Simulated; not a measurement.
# GaP (F-43m): Sn_Ga, q = +1

One charge state (+1) of a substitutional impurity in GaP (F-43m), run in a cell of 54 host atoms with 1 Ga taken out and 1 Sn put in.

Method: plane-wave PAW DFT, r2SCAN and HSE06; relaxation and single points of a defect supercell at fixed charge in a uniform background.

## (1) The structure

The cell holds 54 atoms: 26 Ga, 27 P and 1 Sn. Its edges and angles: a = 11.565 Å, b = 11.565 Å, c = 11.565 Å, α = 60.0°, β = 60.0°, γ = 60.0°. It derives from GaP (space group F-43m). Nearest the centre at fractional (0.667, 0.333, 0.667): Sn47 at 0.00 Å, P24 at 2.36 Å, P40 at 2.36 Å, P28 at 2.36 Å, P22 at 2.36 Å, Ga41 at 3.85 Å, Ga11 at 3.85 Å, Ga5 at 3.85 Å. The cell carries charge +1.

Structure file:

```xyz
54
Lattice="0.0000 8.1774 8.1774 8.1774 0.0000 8.1774 8.1774 8.1774 0.0000" Properties=species:S:1:pos:R:3 pbc="T T T"
Ga    0.0000    0.0000    0.0000
P     4.0887    4.0887    4.0887
Ga    2.7258    2.7258    0.0000
P     6.8145    6.8145    4.0887
Ga    5.4517    5.4517    0.0000
P     9.5404    9.5404    4.0887
Ga    2.7258    0.0000    2.7258
P     6.8145    4.0887    6.8145
Ga    5.4516    2.7258    2.7258
P     9.5403    6.8145    6.8145
Ga    8.1774    5.4517    2.7258
P    12.2662    9.5404    6.8145
Ga    5.4517    0.0000    5.4517
P     9.5404    4.0887    9.5404
Ga    8.1774    2.7258    5.4517
P    12.2662    6.8145    9.5404
Ga   10.9033    5.4517    5.4517
P    14.9920    9.5404    9.5404
Ga    0.0000    2.7258    2.7258
P     4.0887    6.8145    6.8145
Ga    2.7258    5.4516    2.7258
P     6.8145    9.5403    6.8145
Ga    5.4517    8.1774    2.7258
P     9.5404   12.2662    6.8145
Ga    2.7258    2.7258    5.4516
P     6.8145    6.8145    9.5403
Ga    5.4516    5.4516    5.4516
P     9.5403    9.5403    9.5403
Ga    8.1774    8.1774    5.4516
P    12.2662   12.2662    9.5403
Ga    5.4517    2.7258    8.1774
P     9.5404    6.8145   12.2662
Ga    8.1774    5.4516    8.1774
P    12.2662    9.5403   12.2662
Ga   10.9033    8.1774    8.1774
P    14.9920   12.2662   12.2662
Ga    0.0000    5.4517    5.4517
P     4.0887    9.5404    9.5404
Ga    2.7258    8.1774    5.4517
P     6.8145   12.2662    9.5404
Ga    5.4517   10.9033    5.4517
P     9.5404   14.9920    9.5404
Ga    2.7258    5.4517    8.1774
P     6.8145    9.5404   12.2662
Ga    5.4516    8.1774    8.1774
P     9.5403   12.2662   12.2662
Sn    8.1774   10.9033    8.1774
P    12.2662   14.9920   12.2662
Ga    5.4517    5.4517   10.9033
P     9.5404    9.5404   14.9920
Ga    8.1774    8.1774   10.9033
P    12.2662   12.2662   14.9920
Ga   10.9033   10.9033   10.9033
P    14.9920   14.9920   14.9920
```

The host's dielectric constants go in as inputs: 10.68 for the electrons alone, 12.72 with the ions, computed on the host (DFPT, PBEsol).

The cell's shortest repeat is 11.6 Å.

## (2) Geometry, r2SCAN

Random displacements of about 0.05 Å break the site symmetry at the start, so that the relaxation can reach a distorted minimum if there is one. Forces are taken on a 2×2×2 shifted mesh. The cell holds 1 electron fewer than the neutral one, with a uniform background that keeps it neutral on the whole.

File qp1.relax/input.yaml:

```yaml
crystal:
  lattice:
    - [0.0, 2.7258125, 2.7258125]
    - [2.7258125, 0.0, 2.7258125]
    - [2.7258125, 2.7258125, 0.0]
  atoms:
    - { symbol: Ga, position: [0.0, 0.0, 0.0] }
    - { symbol: P, position: [0.75, 0.75, 0.75] }
  supercell: [3, 3, 3]
  defects: [{ substitution: { at: 46, symbol: Sn } }]
total_charge: 1
basis:
  ecutwfc: 500
  xc_grid: 2
hamiltonian:
  xc: r2scan
  pseudopotentials: { kind: paw, paw: { folder: soft_1 } }
kpoints:
  mp_grid: { grid: [2, 2, 2], shift: [0.5, 0.5, 0.5] }
scf:
  occupations: { method: fixed }
  max_iter: 100
output:
  forces: true
  charged_corrections:
    epsilon: 10.68
    static_epsilon: 12.72
    defect_position: [0.666667, 0.333333, 0.666667]
relax:
  f_tol: 0.02
  max_steps: 60
  random_displacement: { amplitude: 0.05, seed: 2586 }
checkpoint:
  write: "../qp1.relax.run"
  compress: false
  write_wavefunctions: true
  write_every: 100000
```

Launch:

```sh
$ dft run input.yaml --threads 32 --pin off --max-ram 84787MiB --backend cuda --events-out ev --progress --plain --runs-dir out --max-vram 78GiB
```

Numbers of over 12 decimals in the logs are rounded to 6 here.

What it wrote:

```text
[... repeated set-up lines and file paths are left out, and long positions are rounded to six places ...]
Engine: dft, aarch64-unknown-linux-gnu
Pseudopotentials: kind: paw
Pseudopotential: Ga, paw, valence charge 13, recommended cutoff 500 eV (meta_gga), soft_1/Ga.paw
Pseudopotential: P, paw, valence charge 5, recommended cutoff 500 eV (meta_gga), soft_1/P.paw
Pseudopotential: Sn, paw, valence charge 14, recommended cutoff 500 eV (meta_gga), soft_1/Sn.paw
Functional definition: r2SCAN
  parameter k0 = 0.174
  parameter k1 = 0.065
  parameter a1 = 4.9479
  exchange = r2scan_x(k0 = k0, k1 = k1, a1 = a1)
  correlation = r2scan_c
[...]
Crystal: 54 atoms, lattice volume = 1093.658 Å³
Basis set: ecut = 500 eV, 27725 PW (Γ), exchange–correlation on 180×180×180 points (8 copies of the dense FFT grid, shifted against one another)
Bands: 297, of which v1, the nominal top of the filled ones, is band 243 counted from 1 (242 counted from 0)
Symmetry: 1 space group operations
k-points: 4 of 8 (time reversal used)
Non-local potential: Ga, projectors of the file, l = 0: 2, l = 1: 2, l = 2: 3, l = 3: 1
Non-local potential: P, projectors of the file, l = 0: 2, l = 1: 2, l = 2: 1
Non-local potential: Sn, projectors of the file, l = 0: 2, l = 1: 2, l = 2: 2, l = 3: 1
PAW form: soft (Blöchl's): semilocal exchange-correlation on the pseudo side does not see the compensation charge
PAW frozen core: Ga, regenerated for the run's functional (the file was generated under x = pbe(κ = 0.804, μ = 0.219515), c = pbe(β = 0.066725))
PAW frozen core: P, regenerated for the run's functional (the file was generated under x = pbe(κ = 0.804, μ = 0.219515), c = pbe(β = 0.066725))
PAW frozen core: Sn, regenerated for the run's functional (the file was generated under x = pbe(κ = 0.804, μ = 0.219515), c = pbe(β = 0.066725))
PAW one-centre angular grid: Ga, 590 points (default); XC on 160 Gauss nodes
PAW one-centre angular grid: P, 302 points (default); XC on 160 Gauss nodes
PAW one-centre angular grid: Sn, 590 points (default); XC on 160 Gauss nodes
Initial density: superposition of atomic densities (chi_scale 0.1, normalization cell, long waves kept (reshape's long-wave potential 0.05 eV rms))
Initial wavefunctions: pseudopotential atomic-orbital guess
[...]
Functional: x = r2scan, c = r2scan; τ floored in thin density (d = 2e-4 eV/Å³)
SCF iter   1: F=—  HF=-125118.587740 eV  |Δ(HF+E_count)|=         —  Δρ=5.37e-2  dr2=2.17e1  dr2_τ=4.55e-1  Hψ=4218
preconditioner: auto → Resta (q_TF=auto, 2.383 Å⁻¹)  ε∞=3.8  [insulator: Δε(μ)=2.268 eV  Ē_g=14.927 eV  n_scr=258 (ndim 8)  ℏωp=24.8 eV  f_vac=0.000  ε∞_Penn≈3.8]
SCF iter   2: F=—  HF=-125116.889605 eV  |Δ(HF+E_count)|=    1.70e0  Δρ=2.94e-2  dr2=6.55e0  dr2_τ=3.32e-2  Hψ=1748
[...]
SCF iter   8: F=-125116.946537 eV  HF=-125116.946547 eV  |Δ(HF+E_count)|=   2.81e-5  Δρ=2.34e-5  dr2=5.05e-6  dr2_τ=7.84e-8  Hψ=4412
SCF 1 converged in 8 iterations: F = -125116.946537 eV  dr2 = 5.05e-6
  greatest PAW one-centre occupation: 0.993 electrons in one spin orbital (limit 2), on the Ga atom at site 52 (counted from 0), in its partial waves of l = 2
relax step   1: F+E_penalty+E_count = -125116.94653737 eV  Δ(F+E_penalty+E_count) = +0.000e0 eV  max|allowed force component| = 1.628e0 eV/Å  Δτ_max = 0.0000 Å  (8 SCF iters, dr2 threshold 1.00e-5 eV, accepted)
[... the SCF cycles and remarks between the steps are left out from here to the last step ...]
relax step   2: F+E_penalty+E_count = -125118.21803944 eV  Δ(F+E_penalty+E_count) = -1.272e0 eV  max|allowed force component| = 3.834e-1 eV/Å  Δτ_max = 0.1933 Å  (6 SCF iters, dr2 threshold 1.00e-4 eV, accepted)
relax step   3: F+E_penalty+E_count = -125118.32395813 eV  Δ(F+E_penalty+E_count) = -1.059e-1 eV  max|allowed force component| = 1.192e-2 eV/Å  Δτ_max = 0.0403 Å  (6 SCF iters, dr2 threshold 9.19e-6 eV, accepted)
[...]
iter 1 solved again at ethr=6.14e-10 eV; its pass at ethr=3.10e-3 eV (dr2=2.99e-6 eV) is discarded
[...]
SCF iter   4: F=-125118.323959 eV  HF=-125118.323959 eV  |Δ(HF+E_count)|=  1.46e-10  Δρ=1.19e-6  dr2=1.33e-8  dr2_τ=2.09e-10  Hψ=4151
SCF 4 converged in 4 iterations: F = -125118.323959 eV  dr2 = 1.33e-8
relax step   4: F+E_penalty+E_count = -125118.32395918 eV  Δ(F+E_penalty+E_count) = -1.043e-6 eV  max|allowed force component| = 1.189e-2 eV/Å  Δτ_max = 0.0000 Å  (4 SCF iters, accepted)
[...]
NSCF: frozen V_eff on 4 k-points
the band table was solved once a step of the walk had ended and its energy, with any forces and stress, was formed, with the checks that follow a solve (5868 applications of the Hamiltonian). They found nothing against the state; [...]
[...]
iter 1 solved again at ethr=2.87e-12 eV; its pass at ethr=3.10e-3 eV (dr2=1.39e-8 eV) is discarded
SCF iter   1: F=—  HF=-125118.323959 eV  |Δ(HF+E_count)|=         —  Δρ=1.19e-6  dr2=1.33e-8  dr2_τ=2.09e-10  Hψ=4276
[...]
SCF iter   2: F=-125118.323959 eV  HF=-125118.323959 eV  |Δ(HF+E_count)|=   4.39e-9  Δρ=6.36e-7  dr2=4.70e-9  dr2_τ=4.60e-11  Hψ=3126
SCF 5 converged in 2 iterations: F = -125118.323959 eV  dr2 = 4.70e-9
[...]
NSCF: frozen V_eff on 4 k-points
the band table was solved once a step of the walk had ended and its energy, with any forces and stress, was formed, with the checks that follow a solve (4260 applications of the Hamiltonian). They found nothing against the state; [...]
SCF converged after 2 iterations
Free energy (F): -125118.323959 eV
Harris-Foulkes:  -125118.323959 eV  (|F-HF|=3.03e-9)
Internal energy: -125118.323959 eV  (E = F + TS)
E sigma→0 (E₀):  -125118.323959 eV
Fermi energy:    6.877306 eV
--- Per-component energies (eV) ---
  E_band       = -1842.916292
  E_kinetic    = 4911.948393
  E_local      = -44812.895012  (includes V_loc(G=0)·N_el)
  E_nonlocal   = -1358.659519
  E_hartree    = 27068.915620
  E_xc         = -3444.958353
  E_vxc        = -3341.189691  (∫ρ·V_xc dr)
  E_paw        = -71863.119894  (= ΣΔE_a)
  E_vpaw       = -11540.821297  (= ΣTr[D̂ρ^β])
  E_aug_tail   = 0.000899  (compensation charges beyond the density's cutoff)
  E_vtau       = 160.869368  (kinetic-family band-sum trace: ∫τ·v_τ [+ j·A + Jᵃ·Aᵃ] dr)
  E_ewald      = -35600.858974
  E_core_change = -18.697118  (= ΣΔE_core)
  E_smearing   = -0.000000  (= −TS)
  E_closure    = 0.000000  (closes the sum)
  E_deformation_potential = 13.589265  (in the stress; not in F)
  Σ components = -125118.323959   (vs F -125118.323959, Δ=0.00e0)
--- Forces (eV/Å), atoms counted from 1 ---
  atom   1  Ga    -0.00062364    -0.00078920    -0.00145626
  atom   2  P      0.00034887    -0.00462607     0.00196500
  [... 2 atoms left out ...]
  atom   5  Ga    -0.00027288     0.00030687     0.00266372
  [... 1 atom left out ...]
  [... 48 more lines of this table ...]
  max |Σ_I F_I| component: 5.71e-4 eV/Å
--- Charged-cell corrections in eV (Makov–Payne, q = +1.000 e, ε = 12.720) ---
  F (periodic)     = -125118.323959  (uncorrected; the corrections below are reported, never added to it)
  E_corr1          = +0.158677  (monopole, q²α_M/2εL)
  F Makov-Payne    = -125118.165282  (F + E_corr1; no measured alignment; for a localised charge, not one spread in a band: unchecked)
  no potential alignment in this run, which stands beside a crystal: run the host's input off dft write-host-input, and read the two finished runs by dft place-levels (neither reads a slab, a wire or a sheet, whose cell leaves a vacuum)
--- Band table (eV) ---
  k-point 0: bands = ["-15.3040", "-15.3024", "-15.3023", "-15.2270", "-15.2270", "-8.0876", "-8.0726", "-8.0712", "-8.0711", "-8.0677", [... rest cut ...]
  k-point 1: bands = ["-15.3040", "-15.3024", "-15.3023", "-15.2270", "-15.2270", "-8.0849", "-8.0786", "-8.0747", "-8.0734", "-8.0691", [... rest cut ...]
--- Relaxed structure (4 steps of the walk, 4 accepted, 0 SCFs on fresh bases) ---
  F+E_penalty+E_count = -125118.32395918 eV   max|allowed force component| = 1.189e-2 eV/Å
  atoms:
    - { symbol: Ga, position: [-0.000144, 0.000356, 0.000488] }
    - { symbol: P, position: [0.249913, 0.250183, 0.250633] }
    [... 2 atoms left out ...]
    - { symbol: Ga, position: [0.001394, -0.004305, 0.668237] }
    [... 1 atom left out ...]
  [... 48 more lines of this table ...]
```

The job ended after 8.7 s (1 × NVIDIA GB200 with 32 threads of Arm Neoverse V2, shared host; peak memory 3 GiB; 31 s of CPU time).

Step by step:

```tsv
step	energy less that of the first step (eV)	largest force component (eV/Å)
1	0.0000	1.6278
2	-1.2715	0.3834
3	-1.3774	0.0119
4	-1.3774	0.0119
```

The atoms that moved most (Å, from the sites as typed, ahead of the random displacement, the mean shift of all atoms taken out):

```tsv
atom	dx	dy	dz	length
P40	-0.074	0.074	0.074	0.129
P28	0.074	-0.075	0.074	0.129
P22	-0.074	-0.074	-0.074	0.129
P24	0.074	0.074	-0.074	0.128
Ga29	0.025	-0.029	-0.030	0.049
Ga35	0.028	-0.029	-0.026	0.048
Ga43	0.030	0.029	0.025	0.048
Ga5	-0.029	0.029	-0.025	0.048
```

The largest force component ends at 0.0119 eV/Å, within the tolerance of 0.02 eV/Å. The energy fell by 1.38 eV, counted from the randomly displaced start.

Neighbours of Sn47 at the end:

```tsv
atom	distance (Å)
P28	2.489
P40	2.489
P24	2.489
P22	2.490
Ga53	3.895
Ga51	3.895
Ga11	3.895
Ga9	3.896
Ga45	3.896
Ga35	3.896
Ga5	3.896
Ga43	3.896
Ga37	3.896
Ga25	3.896
Ga41	3.896
Ga29	3.897
```

(Part 1 of 2 ends here.)

[Logs are printed without paths, hosts, clocks, repeated set-up lines and the standing remarks that a program may print on its own settings, such as how far it seeks lower states.]

[Hosts, paths, dates, database ids (printed as entryN), source tags and the programs' standing remarks are cut or masked in the printed files.]

[A defect's name tells the site on which it was built; relaxed atoms can leave that site.]

[For some hosts the program warned that the k-mesh of the response run may be too coarse for force constants and the static dielectric constant; such warnings are not shown here.]
